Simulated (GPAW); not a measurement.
Entries from a set of simulations; values are calculated unless marked as measured.

```
MgTe (F-43m): one start, several treatments of the self-energy
1.0
     0.00000    3.23200    3.23200
     3.23200    0.00000    3.23200
     3.23200    3.23200    0.00000
Mg Te
1 1
Direct
  0.00000 0.00000 0.00000
  0.75000 0.75000 0.75000
# method: DFT, LDA, plane waves, PAW (and 3 further levels or steps)
# program: GPAW 26.7.0
# settings of one run: cutoff 450 eV, GPAW PAW setups 1.2.1 data release, 4×4×4 k-mesh, nbands 443
# cost: 6 runs, 8.3 min in all on 4 MPI ranks of Arm Neoverse V2, shared host (the runs of this entry)
# notes: The cell and positions are those that the Materials Project relaxed with its own functionals (PBE, PBE+U or r2SCAN), kept fixed. Limits: no spin-orbit coupling. Bands and cutoff are finite, so the gap is not at the basis limit. The miss can reach some tenths of an eV and take either sign; the mesh is an error of its own. The program warns of a poor linear fit in the extrapolation of some level, so the extrapolated values are rough.
# G0W0, Godby-Needs plasmon pole: 3.520 eV
# one-shot HSE06: 3.151 eV
# G0W0, extrapolated in the cutoff: 3.584 eV
# one-shot Hartree-Fock: 8.271 eV
# G0W0, full frequency, Hilbert transform: 3.521 eV
# known limits: not at the basis limit; no spin-orbit coupling
```

[Paths, hosts, dates, memory and timing lines, banners, echoed tables and standing remarks are left out of the program output.]

[Logs are printed without paths, hosts, clocks, repeated set-up lines and the standing remarks that a program may print on its own settings, such as how far it seeks lower states.]

[Runs of the session that timed out or met a known fault of the program may be left out.]

[Hosts, paths, dates, database ids (printed as entryN), source tags and the programs' standing remarks are cut or masked in the printed files.]
